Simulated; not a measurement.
## Optical response of TlCl

Wanted: where TlCl starts to absorb, how strongly, and its refractive index. The cell comes from an older database entry, whose edges can differ from later determinations, mostly by under a per cent.

Calculated with an electronic-structure code; DFT, LDA, plane-wave PAW, default files, scalar-relativistic, independent-particle optical response without local fields.

The database entry behind the starting cell differs from later determinations by our own check (0.1 to 0.3 % short, probably kX units), so it need not match the best structure at ambient conditions.

### Step 1. The starting structure

Symmetry: Pm-3m, No. 221, cubic system. The conventional cell has a = 3.834 Å, b = 3.834 Å, c = 3.834 Å, α = 90.00°, β = 90.00°, γ = 90.00°. Nearest to Tl lie 8 Cl at 3.32 Å. Cl has 8 Tl at 3.32 Å nearest. Farther neighbours and most contacts between anions are not listed.

### Step 2. Ground state and bands

The self-consistent density comes first; it also tells whether there is a gap, which decides the occupations and the need for a Drude term.

This step: DFT, LDA, plane-wave PAW, default files, scalar-relativistic, ground state.

input.yaml reads:

```yaml
crystal:
  lattice:
    - [3.834, 0.0, 0.0]
    - [0.0, 3.834, 0.0]
    - [0.0, 0.0, 3.834]
  atoms:
    - { symbol: Tl, position: [0.0, 0.0, 0.0] }
    - { symbol: Cl, position: [0.5, 0.5, 0.5] }
kpoints:
  mp_grid: { grid: [6, 6, 6] }
  band_path:
    path:
      - [[0.0, 0.0, 0.0], [0.0, 0.5, 0.0], [0.5, 0.5, 0.0], [0.0, 0.0, 0.0], [0.5, 0.5, 0.5], [0.0, 0.5, 0.0]]
      - [[0.5, 0.5, 0.0], [0.5, 0.5, 0.5]]
    npoints: 8
scf:
  occupations: { method: fermi_dirac, width: 0.05 }
  n_extra_bands: 6
hamiltonian:
  xc: lda
  pseudopotentials: { kind: paw }
output:
  forces: true
  stress: true
  populations: true
  write_bands: true
```

The run is started by

```sh
$ dft run input.yaml --threads 4 --pin off --max-ram 8192MiB --backend cpu --events-out ev --progress --plain --runs-dir out
```

Numbers of over 12 decimals in the logs are rounded to 6 here.

Output:

```text
scf.n_extra_bands = 6 over 10 filled bands (N_el = 20.0): the run solves 16 bands
Engine: dft, x86_64-unknown-linux-gnu
Pseudopotentials: kind: paw
Pseudopotential: Tl, paw, valence charge 13, recommended cutoff 420 eV (normal), Tl.paw
Pseudopotential: Cl, paw, valence charge 7, recommended cutoff 420 eV (normal), Cl.paw
Functional definition: SPW92
  exchange = slater_x
  correlation = pw_c
Crystal: 2 atoms, lattice volume = 56.358 Å³
Basis set: ecut = 420 eV, 1141 PW (Γ)
Bands: 16, of which v1, the nominal top of the filled ones, is band 10 counted from 1 (9 counted from 0)
Symmetry: 48 space group operations
Space group: Pm-3m (ITA 221), of the structure as read, at distance tolerance 3.8e-5 Å
k-points: 20 of 216
Non-local potential: Tl, projectors of the file, l = 0: 2, l = 1: 2, l = 2: 2, l = 3: 1
Non-local potential: Cl, projectors of the file, l = 0: 2, l = 1: 2, l = 2: 2
PAW form: soft (Blöchl's): semilocal exchange-correlation on the pseudo side does not see the compensation charge
PAW frozen core: Tl, regenerated for the run's functional, and the local potential with it (the file was generated under x = pbe(κ = 0.804, μ = 0.219515), c = pbe(β = 0.066725))
PAW frozen core: Cl, regenerated for the run's functional, and the local potential with it (the file was generated under x = pbe(κ = 0.804, μ = 0.219515), c = pbe(β = 0.066725))
PAW one-centre angular grid: Tl, 590 points (default); XC on 64 Gauss nodes
PAW one-centre angular grid: Cl, 110 points (default); XC on 64 Gauss nodes
Initial density: superposition of atomic densities (neutral atoms: chi_scale 0, normalization atom), corrected by the library's trained network
Initial wavefunctions: pseudopotential atomic-orbital guess
Functional: x = slater, c = lda
SCF iter   1: F=—  HF=-12192.402867 eV  |F-HF|=—  |Δ(HF+E_count)|=         —  Δρ=6.97e-3  dr2=4.12e-2  ethr=1.77e-3  ⟨swp⟩=7.0  Hψ=1767  notcnv=0
preconditioner: auto → none  [insulator: Δε(μ)=1.728 eV  Ē_g=15.005 eV  σ=0.050 eV  W_gap=1.00  n_scr=6 (ndim 8)  ℏωp=22.1 eV  f_vac=0.000  D(μ)=0.00/eV (n_scr^D=0)  ε∞_Penn≈3.2]
SCF iter   2: F=—  HF=-12192.389684 eV  |F-HF|=—  |Δ(HF+E_count)|=   1.32e-2  Δρ=3.09e-3  dr2=4.54e-3  ethr=2.06e-4  ⟨swp⟩=2.4  Hψ=666  notcnv=0  defer=32
SCF iter   3: F=—  HF=-12192.388270 eV  |F-HF|=—  |Δ(HF+E_count)|=   1.41e-3  Δρ=1.17e-3  dr2=5.00e-4  ethr=2.27e-5  ⟨swp⟩=2.0  Hψ=483  notcnv=0  defer=32
SCF iter   4: F=—  HF=-12192.388118 eV  |F-HF|=—  |Δ(HF+E_count)|=   1.52e-4  Δρ=3.56e-4  dr2=4.06e-5  ethr=2.50e-6  ⟨swp⟩=1.0  Hψ=288  notcnv=0  defer=32
SCF iter   5: F=—  HF=-12192.388104 eV  |F-HF|=—  |Δ(HF+E_count)|=   1.44e-5  Δρ=4.20e-5  dr2=4.78e-7  ethr=2.03e-7  ⟨swp⟩=2.0  Hψ=489  notcnv=0  defer=32
SCF iter   6: F=-12192.388104 eV  HF=-12192.388104 eV  |F-HF|=5.91e-10  |Δ(HF+E_count)|=   7.38e-8  Δρ=3.80e-6  dr2=4.97e-9  ethr=5.00e-10  ⟨swp⟩=7.9  Hψ=1349  notcnv=0
SCF 1 converged in 6 iterations: F = -12192.388104 eV  dr2 = 4.97e-9
  greatest PAW one-centre occupation: 0.966 electrons in one spin orbital (limit 2), on the Tl atom at site 0 (counted from 0), in its partial waves of l = 2
NSCF: frozen V_eff on 50 k-points
SCF converged after 6 iterations
Free energy (F): -12192.388104 eV
Harris-Foulkes:  -12192.388104 eV  (|F-HF|=5.91e-10)
Internal energy: -12192.388104 eV  (E = F + TS)
E sigma→0 (E₀):  -12192.388104 eV
Fermi energy:    5.806798 eV
--- Per-component energies (eV) ---
  E_band       = -44.733428
  E_kinetic    = 490.968803
  E_local      = -1194.537863  (includes V_loc(G=0)·N_el)
  E_nonlocal   = 352.240684
  E_hartree    = 419.844726
  E_xc         = -334.291221
  E_vxc        = -263.563065  (∫ρ·V_xc dr)
  E_paw        = -10491.048444  (= ΣΔE_a)
  E_vpaw       = -269.533478  (= ΣTr[D̂ρ^β])
  E_aug_tail   = 0.000132  (compensation charges beyond the density's cutoff)
  E_ewald      = -1435.613851
  E_core_change = 0.048931  (= ΣΔE_core)
  E_smearing   = -0.000000  (= −TS)
  E_closure    = 0.000000  (closes the sum)
  Σ components = -12192.388104   (vs F -12192.388104, Δ=0.00e0)
--- Forces (eV/Å), atoms counted from 1 ---
  atom   1  Tl     0.00000000     0.00000000     0.00000000
  atom   2  Cl    -0.00000000    -0.00000000    -0.00000000
  max |Σ_I F_I| component: 1.58e-30 eV/Å
--- Stress (GPa, compression-positive) ---
       -3.151599      -0.000000       0.000000
        0.000000      -3.151599       0.000000
        0.000000       0.000000      -3.151599
  P = ⅓ Tr σ = -3.1516 GPa (-31.516 kbar)
--- Band table (eV; the first three rows and the last of 20) ---
  k-point 0: bands = [... 6 lower, 0.1745, 3.3642, 3.3642, 3.3642, 12.4720, 12.4720, 12.5311, 12.5311, ... 2 higher]
  k-point 1: bands = [... 6 lower, -0.0562, 3.4708, 3.4708, 3.5718, 10.3434, 12.2096, 12.2096, 12.6375, ... 2 higher]
  k-point 2: bands = [... 6 lower, -0.4883, 3.6971, 3.6971, 4.2100, 8.0297, 11.5698, 11.5698, 13.0750, ... 2 higher]
  k-point 19: bands = [... 6 lower, 2.5933, 2.8679, 2.8679, 2.8679, 7.2063, 7.2063, 7.2063, 17.4747, ... 2 higher]
--- Löwdin populations: 2 sites ---
  site symbol       q [e]
     0     Tl     12.7046
     1     Cl      7.2631
  spilling = 0.001616 (of n_electrons = 20.000000)
```

The job ended after 2.6 s (4 threads of Intel Xeon at 2.50GHz (Skylake/Cascade Lake), shared host; peak memory 0.33 GiB).

Reading the cycles: dr2 is the Hartree energy of the density residual (eV), the measure of convergence; HF is the Harris–Foulkes estimate of the energy, which meets the free energy F at convergence.

Read-outs, printed or worked out from the files:

```
free energy                  : -12192.3881 eV
Fermi energy                 : 5.807 eV
gap by band count            : 1.863 eV
electrons                    : 20
symmetry operations          : 48
pressure                     : -3.152 GPa
gap on the k-mesh            : 1.863 eV
volume                       : 56.36 Å³
gap on the path              : 1.863 eV
least direct gap on the path : 1.863 eV
```

There is a gap, 1.86 eV on the path, so no carriers' term is needed. The cell is left with a pressure of -3.2 GPa, as it stands unrelaxed at this level.

Electronic bands along the path, in eV, zero at the Fermi level; v1 is the highest filled band, c1 the lowest empty one:

| point | v4 | v3 | v2 | v1 | c1 | c2 | c3 | c4 |
| --- | --- | --- | --- | --- | --- | --- | --- | --- |
| Γ | -5.63 | -2.44 | -2.44 | -2.44 | 6.67 | 6.67 | 6.72 | 6.72 |
| halfway | -6.08 | -2.23 | -2.23 | -1.97 | 3.33 | 6.08 | 6.08 | 7.03 |
| X | -6.50 | -1.99 | -1.99 | -0.93 | 0.93 | 5.45 | 5.45 | 7.60 |
| halfway | -5.92 | -3.17 | -1.98 | -1.97 | 2.39 | 4.36 | 6.17 | 8.13 |
| M | -4.43 | -3.96 | -3.96 | -1.95 | 3.81 | 3.81 | 7.25 | 7.37 |
| halfway | -5.94 | -3.24 | -2.10 | -1.40 | 2.98 | 4.52 | 6.17 | 8.20 |
| Γ | -5.63 | -2.44 | -2.44 | -2.44 | 6.67 | 6.67 | 6.72 | 6.72 |
| halfway | -5.66 | -2.91 | -2.91 | -1.55 | 3.73 | 3.73 | 4.24 | 9.45 |
| R | -3.21 | -2.94 | -2.94 | -2.94 | 1.40 | 1.40 | 1.40 | 11.67 |
| halfway | -5.35 | -3.15 | -2.52 | -2.23 | 2.64 | 2.91 | 5.21 | 9.36 |
| X | -6.50 | -1.99 | -1.99 | -0.93 | 0.93 | 5.45 | 5.45 | 7.60 |
| jump to M | -4.43 | -3.96 | -3.96 | -1.95 | 3.81 | 3.81 | 7.25 | 7.37 |
| halfway | -3.96 | -3.52 | -3.52 | -2.49 | 2.57 | 2.57 | 3.71 | 9.02 |
| R | -3.21 | -2.94 | -2.94 | -2.94 | 1.40 | 1.40 | 1.40 | 11.67 |

The electronic bands as a text plot (rows in eV, shown from -8.9 to 6.9 only):

```
    6.6 |+++         +    ++   ++++                       +
    5.9 |+  +++   +++       +++ ++ ++                +++   +
    5.3 | +    ++++            +     +              +   ++
    4.6 |          ++       ++++     +++              ++    +
    4.0 |  +         +++++++  +       +++++       ++ +    +  +
    3.3 |   +        +  +++ ++             ++              ++
    2.6 |    +      +      +              +      +++++       ++
    2.0 |     +    +                       +++  ++++  ++      ++
    1.3 |      + ++                          ++++       +       +
    0.7 |       +                                        +
    0.0 |
   -0.7 |       *                                        *
   -1.3 |     ** ***        ***      *****            ***
   -2.0 |  *********************** **     *         *********
   -2.7 |**       **      *   ************ *************     ****
   -3.3 |           *** ** ***            ***********        ****
   -4.0 |            ******                      *        *****
   -4.6 |             ****                 **     **      **
   -5.3 |            *    *               *         *
   -6.0 |*****     **      ***************           ***
   -6.6 |     *****                                     **
   -7.3 |
   -7.9 |
   -8.6 |
         Γ      X      M          Γ            R        X|M     R
```

### Step 3. Spectrum

The spectrum is a sum over vertical transitions between filled and empty bands at the fixed density, so many empty bands are needed.

This step: DFT, LDA, plane-wave PAW, default files, scalar-relativistic, independent-particle optical response without local fields.

input.yaml, the sections that differ from step 2:

```yaml
kpoints:
  mp_grid: { grid: [6, 6, 6] }
scf:
  occupations: { method: fixed }
output:
  optics:
    e_range: [0, 14]
    de: 0.05
    sigma: 0.1
    nscf_kmesh: { grid: [6, 6, 6] }
    bands: { spectra_wanted_up_to: 14 }
# crystal, hamiltonian: as in step 2
```

Output:

```text
[...]
Crystal: 2 atoms, lattice volume = 56.358 Å³
Basis set: ecut = 420 eV, 1141 PW (Γ)
Bands: 14, of which v1, the nominal top of the filled ones, is band 10 counted from 1 (9 counted from 0)
Symmetry: 48 space group operations
[...]
k-points: 20 of 216
[...]
SCF iter   1: F=—  HF=-12192.403513 eV  |F-HF|=—  |Δ(HF+E_count)|=         —  Δρ=6.98e-3  dr2=4.09e-2  ethr=1.77e-3  ⟨swp⟩=4.2  Hψ=1261  notcnv=0  defer=30
[...]
SCF iter   8: F=-12192.388104 eV  HF=-12192.388104 eV  |F-HF|=1.82e-12  |Δ(HF+E_count)|=  2.36e-11  Δρ=6.51e-8  dr2=2.59e-12  ethr=1.00e-12  ⟨swp⟩=4.1  Hψ=1030  notcnv=0
SCF 1 converged in 8 iterations: F = -12192.388104 eV  dr2 = 2.59e-12
[...]
NSCF: frozen V_eff on 20 k-points
output.optics: what the bands over the 29 summed would add to eps1, eps2 and the energy-loss function is held between a lower and an upper bound (7 Lanczos steps). eps1, eps2 and their loss function (loss_summed_bands) are given on every row as the summed bands alone make them. Along an axis, on a row where the two bounds hold the loss function to about 1 % of the greater of itself and 0.5 % of |1/eps|, its cell (loss_completed) is given, with the completed eps1 and eps2 that it is formed of (a cell that is left empty reads nan in the table and null in the record). The two bounds hold it so along every axis on all 281 rows up to 14.000 eV. [rest of the remark cut]
SCF converged after 8 iterations
Free energy (F): -12192.388104 eV
[...]
Internal energy: -12192.388104 eV  (E = F + TS)
E sigma→0 (E₀):  -12192.388104 eV
Fermi energy:    4.875179 eV
[...]
--- Band table (eV; the first three rows and the last of 20) ---
  k-point 0: bands = [... 6 lower, 0.1745, 3.3641, 3.3641, 3.3641, 12.4719, 12.4719, 12.5311, 12.5311]
  k-point 1: bands = [... 6 lower, -0.0563, 3.4708, 3.4708, 3.5718, 10.3434, 12.2096, 12.2096, 12.6375]
  k-point 2: bands = [... 6 lower, -0.4883, 3.6971, 3.6971, 4.2100, 8.0297, 11.5698, 11.5698, 13.0750]
  k-point 19: bands = [... 6 lower, 2.5933, 2.8679, 2.8679, 2.8679, 7.2063, 7.2063, 7.2063, 17.4747]
```

Run time: 7.7 s. Hardware: 4 threads; peak memory 0.5 GiB; 24 s of CPU time.

Read-outs, printed or worked out from the files:

```
electronic dielectric constant ε∞, mean over x, y and z (by symmetry where fewer were run)                                                          : 6.275
absorption onset, first axis (α over 10⁴ cm⁻¹, or the direct gap if that lies higher)                                                               : 1.891 eV
main peak of Im epsilon, first axis                                                                                                                 : 4.940 eV
photocurrent from vertical transitions in a film 500 nm thick on a perfect mirror (two passes), AM1.5G, no front reflection, all carriers collected : 16.73 mA/cm²
least direct gap on the mesh                                                                                                                        : 1.863 eV
bands summed                                                                                                                                        : 29
spectra valid up to                                                                                                                                 : 22.61 eV
program's estimate of the k-sum error in Im epsilon                                                                                                 : 0.14 %
electrons in the f-sum                                                                                                                              : 14.10
```

The Im ε, any direction by photon energy; read off at these points:

| photon energy (eV) | Im ε, any direction |
| --- | --- |
| 1.500 | 0 |
| 1.750 | 0.0156 |
| 2.000 | 0.612 |
| 2.250 | 0.924 |
| 2.500 | 1.09 |
| 2.750 | 1.26 |
| 3.000 | 2.00 |
| 3.250 | 2.82 |
| 3.500 | 3.37 |
| 3.750 | 3.92 |
| 4.000 | 4.61 |
| 4.250 | 6.11 |
| 4.500 | 8.98 |
| 4.750 | 12.4 |
| 4.950 | 15.0 |
| 5.000 | 14.6 |
| 5.250 | 12.3 |
| 5.500 | 8.16 |
| 5.750 | 6.83 |
| 6.000 | 6.56 |
| 6.250 | 5.96 |
| 6.500 | 3.96 |
| 6.750 | 3.46 |
| 7.000 | 3.85 |
| 7.250 | 4.02 |
| 7.500 | 4.09 |
| 7.750 | 3.60 |
| 8.000 | 3.49 |
| 8.250 | 3.52 |
| 8.500 | 2.60 |
| 8.750 | 1.14 |
| 9.000 | 1.09 |
| 9.250 | 1.64 |
| 9.500 | 2.18 |
| 9.750 | 2.61 |
| 10.000 | 2.92 |
| 10.150 | 3.24 |
| 10.250 | 3.12 |
| 10.500 | 2.28 |
| 10.750 | 1.77 |
| 11.000 | 1.47 |
| 11.250 | 1.27 |
| 11.500 | 1.19 |
| 11.750 | 1.12 |
| 12.000 | 1.13 |
| 12.250 | 1.11 |
| 12.500 | 1.86 |
| 12.750 | 1.84 |
| 13.000 | 1.79 |
| 13.250 | 1.82 |
| 13.500 | 1.82 |
| 13.750 | 1.63 |
| 14.000 | 1.69 |

(Part 1 of 2 ends here.)

[Logs are printed without paths, hosts, clocks, repeated set-up lines and the standing remarks that a program may print on its own settings, such as how far it seeks lower states.]

[Hosts, paths, dates, database ids (printed as entryN), source tags and the programs' standing remarks are cut or masked in the printed files.]
